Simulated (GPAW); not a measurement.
# Calculated records

```
How the form of the self-energy moves the gap of NaCuO2 (C2/m)
1.0
     3.17703   -1.37400    0.00000
     3.17703    1.37400    0.00000
    -3.12159    0.00000    5.24582
Na Cu O
1 1 2
Direct
  0.50000 0.50000 0.50000
  0.00000 0.00000 0.00000
  0.65500 0.65500 0.23000
  0.34500 0.34500 0.77000
# method: DFT, LDA, plane waves, PAW (and 3 further levels or steps)
# program: GPAW 26.7.0
# settings of one run: cutoff 600 eV, GPAW PAW setups 1.2.1 data release, 4×4×2 k-mesh, nbands 164
# cost: 6 runs, 2.8 min in all on 4 MPI ranks of Arm Neoverse V1, shared host (the runs of this entry)
# notes: The cell and positions come from the Crystallography Open Database and are kept as given unless a step says otherwise. Limits: no spin polarisation. Bands and cutoff are finite, so the gap is not at the basis limit. The miss can reach some tenths of an eV and take either sign; the mesh is an error of its own. The program warns of a poor linear fit in the extrapolation of some level, so the extrapolated values are rough. The 4×4×2 mesh is coarse for this cell, which bears on the long-range parts of exchange and screening.
# G0W0, Godby-Needs plasmon pole: 2.257 eV
# one-shot HSE06: 2.589 eV
# G0W0, extrapolated in the cutoff: 1.985 eV
# one-shot Hartree-Fock: 9.017 eV
# G0W0, full frequency, Hilbert transform: 2.059 eV
# known limits: not at the basis limit; no spin polarisation; d shell near the gap, gap tends to lie low; coarse k mesh
```

[Paths, hosts, dates, memory and timing lines, banners, echoed tables and standing remarks are left out of the program output.]

[Logs are printed without paths, hosts, clocks, repeated set-up lines and the standing remarks that a program may print on its own settings, such as how far it seeks lower states.]

[Runs of the session that timed out or met a known fault of the program may be left out.]

[Hosts, paths, dates, database ids (printed as entryN), source tags and the programs' standing remarks are cut or masked in the printed files.]
